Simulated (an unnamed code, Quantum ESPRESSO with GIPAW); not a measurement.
## Shieldings and field gradients in KAlH4

Wanted: NMR shieldings and quadrupolar couplings for each site of KAlH4.

Calculated with Quantum ESPRESSO with GIPAW 8.0dev (patched build); DFT, PBEsol, plane-wave PAW (pslibrary 1.0.0 recipes), scalar-relativistic, GIPAW; a patched development version of the program.

## 1. Starting point

The structure is orthorhombic, space group Pnma (No. 62). Conventional cell: a = 8.823 Å, b = 5.859 Å, c = 7.387 Å, α = 90.00°, β = 90.00°, γ = 90.00°. Nearest to K lie 8 H at 2.68 to 3.08 Å. Al has 4 H at 1.64 to 1.65 Å nearest. Nearest to H lie 1 Al at 1.64 Å and 1 K at 2.68 Å and 3 H at 2.69 to 2.72 Å. Nearest to H lie 1 Al at 1.65 Å and 4 H at 2.66 to 2.96 Å and 3 K at 2.77 to 3.08 Å. Nearest to H lie 1 Al at 1.64 Å and 3 H at 2.67 to 2.72 Å and 1 K at 2.79 Å. Farther neighbours are not listed.

The cell is an entry of the Crystallography Open Database; it need not be the form that is stable at ambient conditions.

This structure had its atoms relaxed beforehand (DFT, PBEsol, plane-wave PAW (pslibrary 1.0.0 recipes), Quantum ESPRESSO with GIPAW), starting from the database entry, since shieldings follow bond lengths closely.

## 2. Ground state

The shielding is a linear response of the occupied states, which this run provides. It is converged far beyond what an energy needs, since the response uses the wavefunctions themselves. No empty states are asked for: the response is solved without them. The mesh has a spacing of 0.29 Å⁻¹ at most. The PAW files were made with ld1.x from the pslibrary 1.0.0 recipes, with GIPAW reconstruction switched on.

Contents of run_scf.py:

```python
from ase import Atoms
from ase.calculators.espresso import Espresso, EspressoProfile

atoms = Atoms(
    ['K', 'K', 'K', 'K', 'Al', 'Al', 'Al', 'Al', 'H', 'H', 'H', 'H', 'H', 'H', 'H', 'H', 'H', 'H', 'H', 'H', 'H', 'H', 'H', 'H'],
    cell=[
        [8.82300000, 0.00000000, 0.00000000],
        [0.00000000, 5.85900000, 0.00000000],
        [0.00000000, 0.00000000, 7.38700000],
    ],
    scaled_positions=[
        [0.82448731, 0.75000000, 0.83383266],
        [0.17551269, 0.25000000, 0.16616734],
        [0.67551269, 0.25000000, 0.33383266],
        [0.32448731, 0.75000000, 0.66616734],
        [0.56961281, 0.25000000, 0.82250607],
        [0.43038719, 0.75000000, 0.17749393],
        [0.93038719, 0.75000000, 0.32250607],
        [0.06961281, 0.25000000, 0.67749393],
        [0.59174892, 0.75000000, 0.06780696],
        [0.40825108, 0.25000000, 0.93219304],
        [0.90825108, 0.25000000, 0.56780696],
        [0.09174892, 0.75000000, 0.43219304],
        [0.91979094, 0.97703261, 0.19151926],
        [0.08020906, 0.47703261, 0.80848074],
        [0.58020906, 0.02296739, 0.69151926],
        [0.41979094, 0.52296739, 0.30848074],
        [0.08020906, 0.02296739, 0.80848074],
        [0.91979094, 0.52296739, 0.19151926],
        [0.41979094, 0.97703261, 0.30848074],
        [0.58020906, 0.47703261, 0.69151926],
        [0.21594612, 0.25000000, 0.54064431],
        [0.78405388, 0.75000000, 0.45935569],
        [0.28405388, 0.75000000, 0.04064431],
        [0.71594612, 0.25000000, 0.95935569],
    ],
    pbc=True,
)
atoms.calc = Espresso(
    profile=EspressoProfile(command='mpirun -np 4 pw.x -nk 4', pseudo_dir='./'),
    pseudopotentials={
        'K': 'K.pbesol-spn-kjpaw_psl.1.0.0-gipaw.UPF',
        'Al': 'Al.pbesol-n-kjpaw_psl.1.0.0-gipaw.UPF',
        'H': 'H.pbesol-kjpaw_psl.1.0.0-gipaw.UPF',
    },
    input_data={
        'control': {'calculation': 'scf', 'prefix': 'x', 'outdir': './tmp/'},
        'system': {'ecutwfc': 55, 'ecutrho': 330, 'nbnd': 32},
        'electrons': {'conv_thr': 1.0e-10, 'mixing_beta': 0.7, 'electron_maxstep': 100},
    },
    kpts=(3, 4, 3),
    koffset=(1, 1, 1),
)
print('energy', atoms.get_potential_energy(), 'eV')
```

ASE writes espresso.pwi from it and starts pw.x, whose log goes to espresso.pwo.

Run with:

```sh
python run_scf.py
```

What it wrote:

```text
Warning: card &CELL ignored
Warning: card &FCP ignored
Warning: card &RISM ignored

     using ibrav=0 with symmetry is DISCOURAGED, use correct ibrav instead

     bravais-lattice index     =            0
     lattice parameter (alat)  =      16.6731  a.u.
     unit-cell volume          =    2576.9410 (a.u.)^3
     number of atoms/cell      =           24
     number of atomic types    =            3
     number of electrons       =        64.00
     number of Kohn-Sham states=           32
     kinetic-energy cutoff     =      55.0000  Ry
     charge density cutoff     =     330.0000  Ry
     scf convergence threshold =      1.0E-10
     mixing beta               =       0.7000
     number of iterations used =            8  plain     mixing
     Exchange-correlation= SLA-PW-PSX-PSC
                           (   1   4  10   8   0   0   0)
[...]
K                 9.00    39.09830     K ( 1.00)
     Al                3.00    26.98154     Al( 1.00)
     H                 1.00     1.00800     H ( 1.00)

      8 Sym. Ops., with inversion, found ( 6 have fractional translation)
[...]
number of k points=     8
[...]
Dense  grid:   260925 G-vectors     FFT dimensions: ( 100,  72,  90)

     Smooth grid:   141955 G-vectors     FFT dimensions: (  80,  54,  72)

     Initial potential from superposition of free atoms

     starting charge      63.9168, renormalised to      64.0000
     Starting wfcs are   64 randomized atomic wfcs

     Self-consistent Calculation

     iteration #  1     ecut=    55.00 Ry     beta= 0.70
     Davidson diagonalization with overlap
     ethr =  1.00E-02,  avg # of iterations =  2.0

     total energy              =    -618.14878873 Ry
     estimated scf accuracy    <       1.13711036 Ry

     iteration #  2     ecut=    55.00 Ry     beta= 0.70
     Davidson diagonalization with overlap
     ethr =  1.78E-03,  avg # of iterations =  2.0

     total energy              =    -618.24659730 Ry
     estimated scf accuracy    <       0.01674146 Ry

     iteration #  3     ecut=    55.00 Ry     beta= 0.70
     Davidson diagonalization with overlap
     ethr =  2.62E-05,  avg # of iterations =  4.0

     total energy              =    -618.25768968 Ry
     estimated scf accuracy    <       0.00251037 Ry

[...]
total energy              =    -618.25816089 Ry
[...]
iteration # 10     ecut=    55.00 Ry     beta= 0.70
     Davidson diagonalization with overlap
     ethr =  3.31E-13,  avg # of iterations =  4.8

     total energy              =    -618.25816089 Ry
     estimated scf accuracy    <          1.2E-10 Ry

     iteration # 11     ecut=    55.00 Ry     beta= 0.70
     Davidson diagonalization with overlap
     ethr =  1.95E-13,  avg # of iterations =  2.0

     End of self-consistent calculation
     [one-electron energies left out]

!    total energy              =    -618.25816089 Ry
     total all-electron energy =     -6768.071619 Ry
     estimated scf accuracy    <          1.3E-12 Ry

     The total energy is the sum of the following terms:
     one-electron contribution =    -113.50587051 Ry
     hartree contribution      =      72.34383781 Ry
     xc contribution           =     -65.39456732 Ry
     ewald contribution        =    -161.24115749 Ry
     one-center paw contrib.   =    -350.46040338 Ry

     convergence has been achieved in  11 iterations
[...]
JOB DONE.
```

Run time: 78 s. Hardware: 4 MPI ranks of Arm Neoverse V1, shared host; peak memory 1.9 GiB.

It converged in 11 cycles to an estimated accuracy of 1e-12 Ry, on 8 irreducible k-points.

## 3. Shieldings

The job finds the current that a weak uniform field induces (applied as a long wave, q_gipaw) and the field that this current makes at each nucleus. On atoms with p or d valence electrons much of the paramagnetic part arises close to the nucleus, where the PAW partial waves rebuild the true states. pawproj makes the reconstruction use the PAW data sets' own projectors.

Contents of nmr.in:

```
&inputgipaw
  job = 'nmr'
  prefix = 'x'
  tmp_dir = './tmp/'
  restart_mode = 'from_scratch'
  verbosity = 'low'
  q_gipaw = 0.01
  spline_ps = .true.
  conv_threshold = 1.0d-11
  use_nmr_macroscopic_shape = .false.
  pawproj(1) = .true.
  pawproj(2) = .true.
  pawproj(3) = .true.
/
```

Run with:

```sh
mpirun -np 4 gipaw.x -in nmr.in > nmr.out
```

What it wrote:

```text
[banner, memory and clock lines left out]
[a note of our patched build left out]

     Parallelizing q-star over 1 images

     IMPORTANT: XC functional enforced from input :
     Exchange-correlation= PBESOL
                           (   1   4  10   8   0   0   0)
     Any further DFT definition will be discarded
     Please, verify this is what you really want

[...]
projs nearly linearly dependent: l=0  n1,n2= 1, 2  s=  0.99583929
[...]
projs nearly linearly dependent: l=0  n1,n2= 1, 2  s=  0.99970544
[...]
alpha_pv=     55.6649 eV

     spline_ps is .false., expect some extrapolation errors

     q-space interpolation up to    66.00 Rydberg

     GIPAW job: nmr
     NMR macroscopic correction: no
[...]
Computing the magnetic susceptibility     isolve=0    ethr=  0.1000E-10
     Starting from scratch
     k-point #    1 of     8      pool #  1    cpu time:       3.0
[...]
End of magnetic susceptibility calculation

     f-sum rule (1st term):
           -66.6194          0.0000          0.0000
             0.0000        -66.6249          0.0000
             0.0000          0.0000        -66.6240

     f-sum rule (2nd term):
            -0.3861          0.0000          0.0000
             0.0000         -0.3802          0.0000
             0.0000          0.0000         -0.3825

     f-sum rule (should be   -67.0023):
           -67.0056          0.0000          0.0000
             0.0000        -67.0051          0.0000
             0.0000          0.0000        -67.0065

[... susceptibilities left out ...]
     Contributions to the NMR chemical shifts: -------------------------------

     Macroscopic shape contribution in ppm:                    0.00
             0.0000          0.0000          0.0000
             0.0000          0.0000          0.0000
             0.0000          0.0000          0.0000

     Core contribution in ppm:

     Atom  1  K   pos: (  0.824487  0.498045  0.698121)  core sigma:        1192.38
     Atom  2  K   pos: (  0.175513  0.166015  0.139123)  core sigma:        1192.38
     Atom  3  K   pos: (  0.675513  0.166015  0.279499)  core sigma:        1192.38
     Atom  4  K   pos: (  0.324487  0.498045  0.557744)  core sigma:        1192.38
     Atom  5  Al  pos: (  0.569613  0.166015  0.688638)  core sigma:         765.91
     Atom  6  Al  pos: (  0.430387  0.498045  0.148606)  core sigma:         765.91
     Atom  7  Al  pos: (  0.930387  0.498045  0.270016)  core sigma:         765.91
     Atom  8  Al  pos: (  0.069613  0.166015  0.567227)  core sigma:         765.91
     Atom  9  H   pos: (  0.591749  0.498045  0.056771)  core sigma:           0.00
     Atom 10  H   pos: (  0.408251  0.166015  0.780473)  core sigma:           0.00
     Atom 11  H   pos: (  0.908251  0.166015  0.475393)  core sigma:           0.00
     Atom 12  H   pos: (  0.091749  0.498045  0.361851)  core sigma:           0.00
     Atom 13  H   pos: (  0.919791  0.648808  0.160348)  core sigma:           0.00
     Atom 14  H   pos: (  0.080209  0.316778  0.676895)  core sigma:           0.00
     Atom 15  H   pos: (  0.580209  0.015252  0.578970)  core sigma:           0.00
     Atom 16  H   pos: (  0.419791  0.347282  0.258274)  core sigma:           0.00
     Atom 17  H   pos: (  0.080209  0.015252  0.676895)  core sigma:           0.00
     Atom 18  H   pos: (  0.919791  0.347282  0.160348)  core sigma:           0.00
[...]
Atom 23  H   pos: (  0.284054  0.498045  0.034029)  core sigma:           0.00
     Atom 24  H   pos: (  0.715946  0.166015  0.803214)  core sigma:           0.00

     Bare contribution in ppm:

     Atom  1  K   pos: (  0.824487  0.498045  0.698121)  bare sigma:         124.48
[...]
Atom  2  K   pos: (  0.175513  0.166015  0.139123)  bare sigma:         124.48
[...]
Atom  3  K   pos: (  0.675513  0.166015  0.279499)  bare sigma:         124.48
[...]
Atom  4  K   pos: (  0.324487  0.498045  0.557744)  bare sigma:         124.48
[...]
Atom  5  Al  pos: (  0.569613  0.166015  0.688638)  bare sigma:          -8.96
[...]
Atom  6  Al  pos: (  0.430387  0.498045  0.148606)  bare sigma:          -8.96
[...]
Atom  7  Al  pos: (  0.930387  0.498045  0.270016)  bare sigma:          -8.96
[...]
Atom  8  Al  pos: (  0.069613  0.166015  0.567227)  bare sigma:          -8.96
[...]
Atom  9  H   pos: (  0.591749  0.498045  0.056771)  bare sigma:          21.26
[...]
Atom 10  H   pos: (  0.408251  0.166015  0.780473)  bare sigma:          21.26
[...]
Atom 11  H   pos: (  0.908251  0.166015  0.475393)  bare sigma:          21.26
[...]
Atom 12  H   pos: (  0.091749  0.498045  0.361851)  bare sigma:          21.26
[...]
Atom 13  H   pos: (  0.919791  0.648808  0.160348)  bare sigma:          21.25
[...]
Atom 14  H   pos: (  0.080209  0.316778  0.676895)  bare sigma:          21.25
[...]
Atom 15  H   pos: (  0.580209  0.015252  0.578970)  bare sigma:          21.25
[...]
Atom 23  H   pos: (  0.284054  0.498045  0.034029)  para_oo sigma:           0.00
[...]
Atom 24  H   pos: (  0.715946  0.166015  0.803214)  para_oo sigma:           0.00
[...]
Paramagnetic US L_R Q_R contribution in ppm:

     Atom  1  K   pos: (  0.824487  0.498045  0.698121)  para_lq sigma:         108.95
[...]
Atom  2  K   pos: (  0.175513  0.166015  0.139123)  para_lq sigma:         108.95
[...]
Atom  3  K   pos: (  0.675513  0.166015  0.279499)  para_lq sigma:         108.95
[...]
Atom  4  K   pos: (  0.324487  0.498045  0.557744)  para_lq sigma:         108.95
[...]
Atom  5  Al  pos: (  0.569613  0.166015  0.688638)  para_lq sigma:           7.82
[...]
Atom  6  Al  pos: (  0.430387  0.498045  0.148606)  para_lq sigma:           7.82
[...]
Atom  7  Al  pos: (  0.930387  0.498045  0.270016)  para_lq sigma:           7.82
[...]
Atom  8  Al  pos: (  0.069613  0.166015  0.567227)  para_lq sigma:           7.82
[...]
Atom  9  H   pos: (  0.591749  0.498045  0.056771)  para_lq sigma:           0.00
[...]
Atom 10  H   pos: (  0.408251  0.166015  0.780473)  para_lq sigma:           0.00
[...]
Atom 11  H   pos: (  0.908251  0.166015  0.475393)  para_lq sigma:           0.00
[...]
Atom 12  H   pos: (  0.091749  0.498045  0.361851)  para_lq sigma:           0.00
[...]
Atom 13  H   pos: (  0.919791  0.648808  0.160348)  para_lq sigma:           0.00
[...]
Atom 14  H   pos: (  0.080209  0.316778  0.676895)  para_lq sigma:           0.00
[...]
Atom 15  H   pos: (  0.580209  0.015252  0.578970)  para_lq sigma:           0.00
[...]
Atom 16  H   pos: (  0.419791  0.347282  0.258274)  para_lq sigma:           0.00
[...]
Atom 17  H   pos: (  0.080209  0.015252  0.676895)  para_lq sigma:           0.00
[...]
Atom 18  H   pos: (  0.919791  0.347282  0.160348)  para_lq sigma:           0.00
[...]
Atom 23  H   pos: (  0.284054  0.498045  0.034029)  para_lq sigma:           0.00
[...]
Atom 24  H   pos: (  0.715946  0.166015  0.803214)  para_lq sigma:           0.00
[...]
Total NMR chemical shifts in ppm: ---------------------------------------
     (adopting the Simpson convention for anisotropy and asymmetry)-----------

     Atom  1  K   pos: (  0.824487  0.498045  0.698121)  Total sigma:        1199.81
          1210.5975          0.0000          5.2496
            -0.0000       1194.8674          0.0000
             4.0014         -0.0000       1193.9592

     K       1    anisotropy:     17.98    eta:    0.1758
[...]
Atom  2  K   pos: (  0.175513  0.166015  0.139123)  Total sigma:        1199.81
[... its tensor is left out ...]
     Atom  3  K   pos: (  0.675513  0.166015  0.279499)  Total sigma:        1199.81
[... its tensor is left out ...]
     Atom  4  K   pos: (  0.324487  0.498045  0.557744)  Total sigma:        1199.81
[... its tensor is left out ...]
     Atom  5  Al  pos: (  0.569613  0.166015  0.688638)  Total sigma:         448.19
           450.2442         -0.0000          4.6030
            -0.0000        446.8360          0.0000
             0.0113          0.0000        447.4798

     Al      5    anisotropy:      5.05    eta:    0.1972
[...]
Atom  6  Al  pos: (  0.430387  0.498045  0.148606)  Total sigma:         448.19
[... its tensor is left out ...]
     Atom  7  Al  pos: (  0.930387  0.498045  0.270016)  Total sigma:         448.19
[... its tensor is left out ...]
     Atom  8  Al  pos: (  0.069613  0.166015  0.567227)  Total sigma:         448.19
[... its tensor is left out ...]
     Atom  9  H   pos: (  0.591749  0.498045  0.056771)  Total sigma:          22.22
            22.4585         -0.0000         -0.8301
            -0.0000         21.8395          0.0000
            -0.8644          0.0000         22.3479

     H       9    anisotropy:      1.56    eta:    0.2752
[...]
Atom 10  H   pos: (  0.408251  0.166015  0.780473)  Total sigma:          22.22
[... its tensor is left out ...]
     Atom 11  H   pos: (  0.908251  0.166015  0.475393)  Total sigma:          22.22
[... its tensor is left out ...]
     Atom 12  H   pos: (  0.091749  0.498045  0.361851)  Total sigma:          22.22
[... its tensor is left out ...]
     Atom 13  H   pos: (  0.919791  0.648808  0.160348)  Total sigma:          22.21
            22.7236          0.3905         -0.2763
             0.3700         22.1629          0.5344
            -0.1386          0.4367         21.7583

     H      13    anisotropy:     -1.33    eta:    0.5805
[...]
Atom 14  H   pos: (  0.080209  0.316778  0.676895)  Total sigma:          22.21
[... its tensor is left out ...]
     Atom 15  H   pos: (  0.580209  0.015252  0.578970)  Total sigma:          22.21
[... its tensor is left out ...]
     Atom 16  H   pos: (  0.419791  0.347282  0.258274)  Total sigma:          22.21
[... its tensor is left out ...]
     Atom 17  H   pos: (  0.080209  0.015252  0.676895)  Total sigma:          22.21
[... its tensor is left out ...]
     Atom 18  H   pos: (  0.919791  0.347282  0.160348)  Total sigma:          22.21
[... its tensor is left out ...]
     Atom 19  H   pos: (  0.419791  0.648808  0.258274)  Total sigma:          22.21
[... its tensor is left out ...]
     Atom 20  H   pos: (  0.580209  0.316778  0.578970)  Total sigma:          22.21
[... its tensor is left out ...]
     Atom 21  H   pos: (  0.215946  0.166015  0.452651)  Total sigma:          22.11
            21.1994         -0.0000          0.0322
             0.0000         22.1727          0.0000
             0.3039          0.0000         22.9517

     H      21    anisotropy:     -1.39    eta:    0.8599
[...]
Atom 22  H   pos: (  0.784054  0.498045  0.384593)  Total sigma:          22.11
[... its tensor is left out ...]
     Atom 23  H   pos: (  0.284054  0.498045  0.034029)  Total sigma:          22.11
[... its tensor is left out ...]
     Atom 24  H   pos: (  0.715946  0.166015  0.803214)  Total sigma:          22.11
[... its tensor is left out ...]
```

Elapsed: 13 min, on 4 MPI ranks; peak memory 1 GiB; 52 min of CPU time.

The f-sum rule is met to 0.0042 of 67.0 (0.006 %). Converged shieldings require that this miss be small, but a small miss does not prove them.

From the symmetric part of each tensor, with principal values σ11 ≤ σ22 ≤ σ33: σ_iso is their mean, the span is σ33 − σ11 and the skew 3(σ_iso − σ22)/span. (gipaw.x prints an anisotropy in another convention.)

```csv
site,atom no.,atoms in cell,σ_iso (ppm),span (ppm),skew
K,1,4,1199.8,19.0,0.78
Al,5,4,448.2,5.4,0.75
H(1),9,4,22.22,1.70,0.66
H(2),13,8,22.21,1.59,-0.35
H(3),21,4,22.11,1.78,-0.11
```

The macroscopic shape term is switched off. For a spherical sample the valence susceptibility of this run would add about 5 ppm to every site, a rough estimate, since the susceptibility converges slowly and lacks part of the PAW terms. Differences within the crystal don't depend on it, but shieldings of different compounds can't be compared to better than a few ppm without it.

In this run the largest span is that of K (site symmetry m), with principal values 1192.8, 1194.9 and 1211.8 ppm.

How the isotropic values are made up (ppm). The core part is that of the free atom's core; bare is the current of the smooth valence states; the last two are what the PAW spheres add to the diamagnetic and the paramagnetic current:

```csv
site,core,bare,"reconstruction, dia","reconstruction, para"
K,1192.4,124.5,-3.5,-113.5
Al,765.9,-9.0,2.5,-311.3
H(1),0.0,21.3,1.0,0.0
H(2),0.0,21.3,1.0,0.0
H(3),0.0,21.2,1.0,0.0
```

(Part 1 of 2 ends here.)

[Banner, clock, file and message-heading lines were taken out of the pw.x and gipaw.x logs.]

[Logs are printed without paths, hosts, clocks, repeated set-up lines and the standing remarks that a program may print on its own settings, such as how far it seeks lower states.]

[Hosts, paths, dates, database ids (printed as entryN), source tags and the programs' standing remarks are cut or masked in the printed files.]

[Where no reference line passes its bar on scatter, no shift is given, so a measured shift of this compound may stand uncompared.]
